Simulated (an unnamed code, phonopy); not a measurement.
Records of electronic-structure calculations.

```json
{"subject": "W (Tungsten, Im-3m): phonons against volume", "lattice_ang": [[-1.5679, 1.5679, 1.5679], [1.5679, -1.5679, 1.5679], [1.5679, 1.5679, -1.5679]], "atoms": [["W", 0.0, 0.0, 0.0]], "method": "DFT LDA, scalar-relativistic, plane waves, PAW; PAW set soft_1", "program": "unnamed code and phonopy 4.10.0", "settings_of_one_run": "cutoff 420 eV, 20×20×20 k-mesh, Methfessel-Paxton occupations, smearing width 0.2 eV, search for lower states off, 4×4×4 q-mesh, PAW set soft 1", "cost": "15 runs, 6.8 min in all on 8 threads of Arm Neoverse V1, shared host (the runs of this entry)", "notes": "The program’s warnings: eigensolver not converged. The fit leaves out the electrons’ free energy, which adds to C_P and to the expansion of a metal at high temperature.", "results": {"volume_expansion_coefficient_at_300_k": "12.74 1e-6/K", "isothermal_bulk_modulus_at_300_k": "329.1 GPa", "c_p_at_300_k": "23.85 J/mol-atom/K", "grueneisen_parameter_at_300_k": "1.651", "mean_mode_grueneisen_parameter_at_300_k": "1.64"}}
```

[Logs are printed without paths, hosts, clocks, repeated set-up lines and the standing remarks that a program may print on its own settings, such as how far it seeks lower states.]

[Hosts, paths, dates, database ids (printed as entryN), source tags and the programs' standing remarks are cut or masked in the printed files.]

[A step with changed settings may run another functional than the one named; its input shows which.]
